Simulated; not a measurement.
# Relaxing fluorite-type NbH2, an end member of the NbH2–ScH2 series (96 atoms), part 2 of 2

Aim: bring fluorite-type NbH2, an end member of the NbH2–ScH2 series (96 atoms) to a nearby minimum of the energy and see what moves.

Kohn-Sham DFT, LDA, PAW (set soft_2), plane waves.

So far. Step 2 (Relaxation): The relaxation changed the energy by -3.81 meV/atom, and atoms moved by 0.034 Å r.m.s., 0.07 Å at most.

**4. Single point at the relaxed geometry**

The electronic structure is read at the final geometry, in a run of its own.

Input file input.yaml:

```yaml
crystal:
  lattice:
    - [9.126, 0.0, 0.0]
    - [0.0, 9.126, 0.0]
    - [0.0, 0.0, 9.126]
  atoms:
    - { symbol: Nb, position: [0.99981, 0.00029, 0.00013] }
    - { symbol: H, position: [0.12473, 0.12529, 0.12525] }
    - { symbol: H, position: [0.37446, 0.37526, 0.37521] }
    - { symbol: Nb, position: [0.99974, 0.25028, 0.25027] }
    [... 86 atom lines left out ...]
    - { symbol: Nb, position: [0.74978, 0.50022, 0.75003] }
    - { symbol: H, position: [0.87481, 0.6252, 0.87499] }
    - { symbol: H, position: [0.62486, 0.87513, 0.62516] }
    - { symbol: Nb, position: [0.74979, 0.75011, 0.5001] }
    - { symbol: H, position: [0.87477, 0.87523, 0.62497] }
    - { symbol: H, position: [0.62496, 0.62513, 0.87506] }
kpoints:
  mp_grid: { grid: [2, 2, 2] }
hamiltonian:
  xc: lda
scf:
  occupations: { method: fermi_dirac, width: 0.05 }
output:
  forces: true
  stress: true
  populations: true
  dos:
    method: { smearing: { sigma: 0.08 } }
    de: 0.1
    projected: { site_lists: { H: [H], Nb: [Nb] } }
  eigenvalues: true
  write_density: true
  write_potential: true
  volumetric_format: npy
```

On the command line:

```bash
dft run input.yaml --threads 4 --pin off --max-ram 8192MiB --backend cpu --events-out ev --progress --plain --runs-dir out
```

Output:

```text
[...]
Crystal: 96 atoms, lattice volume = 760.049 Å³
Basis set: ecut = 420 eV, 14795 PW (Γ)
Bands: 336, of which v1, the nominal top of the filled ones, is band 240 counted from 1 (239 counted from 0)
Symmetry: 1 space group operations
[...]
k-points: 8
[...]
SCF iter   1: F=—  HF=-143194.758192 eV  |F-HF|=—  |Δ(HF+E_count)|=         —  Δρ=1.04e-2  dr2=5.01e-1  ethr=1.77e-3  ⟨swp⟩=5.1  Hψ=10226  notcnv=0  defer=66
[...]
SCF iter   7: F=-143194.572776 eV  HF=-143194.572776 eV  |F-HF|=5.53e-10  |Δ(HF+E_count)|=   7.63e-9  Δρ=5.28e-7  dr2=1.76e-9  ethr=2.08e-11  ⟨swp⟩=13.4  Hψ=15646  notcnv=0
SCF 1 converged in 7 iterations: F = -143194.572776 eV  dr2 = 1.76e-9
[...]
SCF converged after 7 iterations
Free energy (F): -143194.572776 eV
[...]
Internal energy: -143194.071853 eV  (E = F + TS)
E sigma→0 (E₀):  -143194.322315 eV
Entropy (-TS):   -0.500923 eV (-5.218 meV/atom)
Fermi energy:    14.959659 eV
[...]
--- Forces (eV/Å), atoms counted from 1 ---
  atom   1  Nb    -0.00316526    -0.00303796     0.00023015
  atom   2  H     -0.00010484    -0.00031401    -0.00191760
  atom   3  H      0.00480219    -0.00082392    -0.00200237
  atom   4  Nb     0.00220874    -0.00112871    -0.00614704
  atom   5  H     -0.00309445     0.00213312    -0.00014968
  atom   6  H      0.00133530    -0.00148088    -0.00107076
  atom   7  Nb    -0.00172327     0.00140012     0.00071846
  atom   8  H      0.00177471     0.00190756    -0.00393236
  atom   9  H      0.00054217     0.00013449    -0.00170426
  atom  10  Nb     0.00112597     0.00122298     0.00202901
  atom  11  H      0.00193056    -0.00219630     0.00163186
  atom  12  H      0.00095831    -0.00211986     0.00102882
  atom  13  Nb     0.00049673     0.00080402     0.00446992
  atom  14  H      0.00201808    -0.00032967    -0.00401870
[...]
atom  95  H      0.00008908     0.00074303     0.00323170
  atom  96  H     -0.00160433     0.00146943     0.00124055
  max |Σ_I F_I| component: 8.11e-6 eV/Å
--- Stress (GPa, compression-positive) ---
       -7.920677      -0.001653       0.000322
       -0.001653      -7.920840       0.002070
        0.000322       0.002070      -7.920704
  P = ⅓ Tr σ = -7.9207 GPa (-79.207 kbar)
--- Band table (eV; the first three rows and the last of 8) ---
[...]
--- Löwdin populations: 96 sites ---
  site symbol       q [e]
     0     Nb     12.8082
     1      H      1.0712
     2      H      1.0714
[...]
95      H      1.0709
  spilling = 0.003292 (of n_electrons = 480.000000)
```

Run time: 83 s. Hardware: 4 threads of Arm Neoverse V2, shared host; peak memory 5.1 GiB; 5.4 min of CPU time.

Read from the output:

```
free energy                             : -143194.5728 eV
free energy per atom                    : -1491.6101 eV/atom
SCF cycles                              : 7
pressure                                : -7.921 GPa
r.m.s. force component                  : 0.00268 eV/Å
longest force                           : 0.01135 eV/Å
Fermi energy                            : 14.96 eV
levels partly filled by over 2 per cent : 96
spilling of the projection              : 0.003292
```

Löwdin charges by element (they lack the spilled electrons, 0.016 e an atom on average):

| element | coordination | atoms | mean charge (e) | spread | least | most |
| --- | --- | --- | --- | --- | --- | --- |
| H | all | 64 | -0.0712 | 2.0e-4 | -0.0716 | -0.0708 |
| Nb | all | 32 | 0.192 | 2.0e-4 | 0.192 | 0.192 |

States in the cell by windows of 1 eV, zero at the Fermi level; the larger projections on atomic orbitals stand beside the total:

| from (eV) | to (eV) | total | Nb d | H s | Nb s |
| --- | --- | --- | --- | --- | --- |
| -18 | -11 | 0.0 | 0.0 | 0.0 | 0.0 |
| -11 | -10 | 1.7 | 0.0 | 0.7 | 1.1 |
| -10 | -9 | 5.0 | 0.2 | 2.1 | 2.6 |
| -9 | -8 | 20.4 | 5.1 | 8.9 | 5.6 |
| -8 | -7 | 23.8 | 12.2 | 9.6 | 1.5 |
| -7 | -6 | 39.2 | 16.7 | 19.3 | 1.8 |
| -6 | -5 | 31.5 | 11.2 | 18.4 | 0.6 |
| -5 | -4 | 6.4 | 3.4 | 2.8 | 0.1 |
| -4 | -3 | 13.1 | 11.8 | 0.9 | 0.2 |
| -3 | -2 | 22.5 | 21.4 | 0.3 | 0.2 |
| -2 | -1 | 32.9 | 31.6 | 0.4 | 0.3 |
| -1 | 0 | 29.0 | 28.5 | 0.1 | 0.0 |
| 0 | 1 | 35.9 | 34.1 | 0.6 | 0.5 |
| 1 | 2 | 46.6 | 44.3 | 1.1 | 0.2 |
| 2 | 3 | 48.9 | 44.8 | 2.5 | 0.5 |

The curve was stored every 0.10 eV, coarse against its broadening of 0.08 eV, so these counts are rough.

The stored curve holds about 225 of the 480 electrons; the rest, give or take the few that broadening carries across the Fermi level, lie in deeper levels below its range.

The levels nearest the highest filled one (over half full), pooled over k-points and spins:

| level less the highest filled one (eV) | occupation |
| --- | --- |
| -0.0026 | 1.34 |
| -0.002 | 1.34 |
| -0.0016 | 1.33 |
| -0.0011 | 1.33 |
| -6.0e-4 | 1.33 |
| 0 | 1.32 |
| 0.0488 | 0.846 |
| 0.0494 | 0.84 |
| 0.0496 | 0.838 |
| 0.0496 | 0.838 |
| 0.05 | 0.834 |
| 0.0504 | 0.83 |

Electrostatic potential energy in the ac plane at fractional y = 0.125, with atoms of H within 0.2 Å of it. With pseudopotentials it is smooth inside the atoms' cores, unlike the true potential.

Values in eV, 13 rows by 16 columns, each cell a mean:
```
 11  12  11  11  11  12  11  11  11  12  11  11  11  12  11  11
 14   1 -10  13  14   0 -10  13  14   1 -10  13  14   0 -10  13
 11  12  12  11  10  12  12  11  11  12  12  11  10  12  12  11
 10  13  13  10   9  13  13  11  10  13  13  10   9  13  13  11
 13   2  -7  13  13   2  -7  13  13   2  -7  13  13   2  -7  13
 12  10   8  12  12  10   7  12  12  10   8  12  12  10   7  12
  9  13  13  10   9  13  13  10   9  13  13  10   9  13  13  10
 13   6   0  13  13   6  -1  13  13   6   0  12  13   6   0  13
 13   6   1  12  13   6   1  13  13   6   1  12  13   6   0  13
  9  13  13  10   9  13  14  10   9  13  13  10   9  13  14  10
 12  10   6  12  12  10   6  12  12   9   6  12  12  10   6  12
 13   2  -6  13  13   2  -6  13  13   2  -6  13  13   2  -6  13
  9  13  13  11  10  13  13  10   9  13  13  11  10  13  13  10
```
Columns run along a (9.1 Å; values clipped at the 3rd and 97th percentile), rows up along c (9.1 Å). Atoms in or near the plane, at fractional coordinates: H at (0.12, 0.13), H at (0.37, 0.13), H at (0.37, 0.38), H at (0.12, 0.38), H at (0.12, 0.63), H at (0.37, 0.63), H at (0.37, 0.88), H at (0.12, 0.88), H at (0.62, 0.13), H at (0.87, 0.13), H at (0.87, 0.38), H at (0.62, 0.38), H at (0.62, 0.63), H at (0.87, 0.63) and more.

Valence density in the ac plane at fractional y = 0.125, with atoms of H within 0.2 Å of it. It is the smooth field of the valence electrons, not physical close to the nuclei.

Ten even steps from '0' (0.2 e/Å³) to '9' (1.4 e/Å³), each cell a mean:
```
00000000000000000000000000
00131000122100013100012210
00494100288200049410028820
00363000155100036300015510
00010000011000001000001100
00000000000000000000000000
00000000000000000000000000
00131000122100013100012210
00494000277200049400027720
00363000155100036300015510
00010000011000001000001100
00000000000000000000000000
00000000000000000000000000
00131000122100013100012210
00494100288200049410028820
00363000155100036300015510
00010000011000001000001100
00000000000000000000000000
00000000000000000000000000
00131000122100013100012210
00494000277200049400027720
00363000155100036300015510
00010000011000001000001100
00000000000000000000000000
```
Columns run along a (9.1 Å), rows up along c (9.1 Å). Atoms in or near the plane, at fractional coordinates: H at (0.12, 0.13), H at (0.37, 0.13), H at (0.37, 0.38), H at (0.12, 0.38), H at (0.12, 0.63), H at (0.37, 0.63), H at (0.37, 0.88), H at (0.12, 0.88), H at (0.62, 0.13), H at (0.87, 0.13), H at (0.87, 0.38), H at (0.62, 0.38), H at (0.62, 0.63), H at (0.87, 0.63) and more.

Mean Löwdin charges: H -0.07, Nb +0.19 e (they miss 0.33 % of the electrons, so they add up to more than the cell's charge). Charges this small depend on the projection, at times even in sign. Within 0.4 eV of the Fermi level the largest share is Nb d (97 % of the projected weight).

The surroundings of H45, picked at random, nearest first, numbered as they follow in the input and with coordinates relative to it.

| atom | x | y | z | distance (Å) | bonds | Löwdin charge (e) |
| --- | --- | --- | --- | --- | --- | --- |
| H45 | 0.00 | 0.00 | 0.00 | 0.00 | 4 | -0.07 |
| Nb13 | -1.14 | 1.14 | -1.14 | 1.98 | 8 | 0.19 |
| Nb46 | 1.14 | -1.14 | -1.14 | 1.98 | 8 | 0.19 |
| Nb40 | -1.14 | -1.14 | 1.14 | 1.98 | 8 | 0.19 |
| Nb19 | 1.14 | 1.14 | 1.14 | 1.98 | 8 | 0.19 |
| H14 | 0.00 | 2.28 | 0.00 | 2.28 | 4 | -0.07 |
| H29 | 0.00 | 0.00 | -2.28 | 2.28 | 4 | -0.07 |
| H47 | 2.28 | 0.00 | 0.00 | 2.28 | 4 | -0.07 |
| H38 | 0.00 | -2.28 | 0.00 | 2.28 | 4 | -0.07 |
| H95 | -2.28 | 0.00 | 0.00 | 2.28 | 4 | -0.07 |
| H41 | 0.00 | 0.00 | 2.28 | 2.28 | 4 | -0.07 |

The column of bonds counts only the pairs H-Nb within 2.54 Å; other neighbours, such as metal atoms beside each other in a compound, aren't counted, and periodic images can show an atom twice.

**5. Outcome**

* energy change in the relaxation: -3.81 meV/atom
* r.m.s. displacement: 0.034 Å
* largest displacement: 0.07 Å
* free energy per atom: -1491.6101 eV/atom
* density: 6.636 g/cm³
* pressure: -7.921 GPa
* r.m.s. force component: 0.00268 eV/Å
* wall time of the 2 DFT runs: 3.6 min

In words: Relaxation lowers the energy by 3.81 meV/atom and moves atoms by 0.034 Å r.m.s. By the final cutoffs no bond was broken or made. The r.m.s. move is of the size of the random displacements put into the start (0.035 Å r.m.s. in three dimensions). From the first step to the last the energy fell by 0.366 eV, and the largest move was 0.07 Å (H44). Counting bonds as in the table, all H atoms have 4 and all Nb atoms have 8 bonded neighbours. 96 levels are partly filled, by over 2 % (on the run's k-points): at this level the cell shows no clear gap.

Caveats: The pressure of -7.9 GPa means that a free cell would contract at this level.

[Logs are printed without paths, hosts, clocks, repeated set-up lines and the standing remarks that a program may print on its own settings, such as how far it seeks lower states.]

[Hosts, paths, dates, database ids (printed as entryN), source tags and the programs' standing remarks are cut or masked in the printed files.]
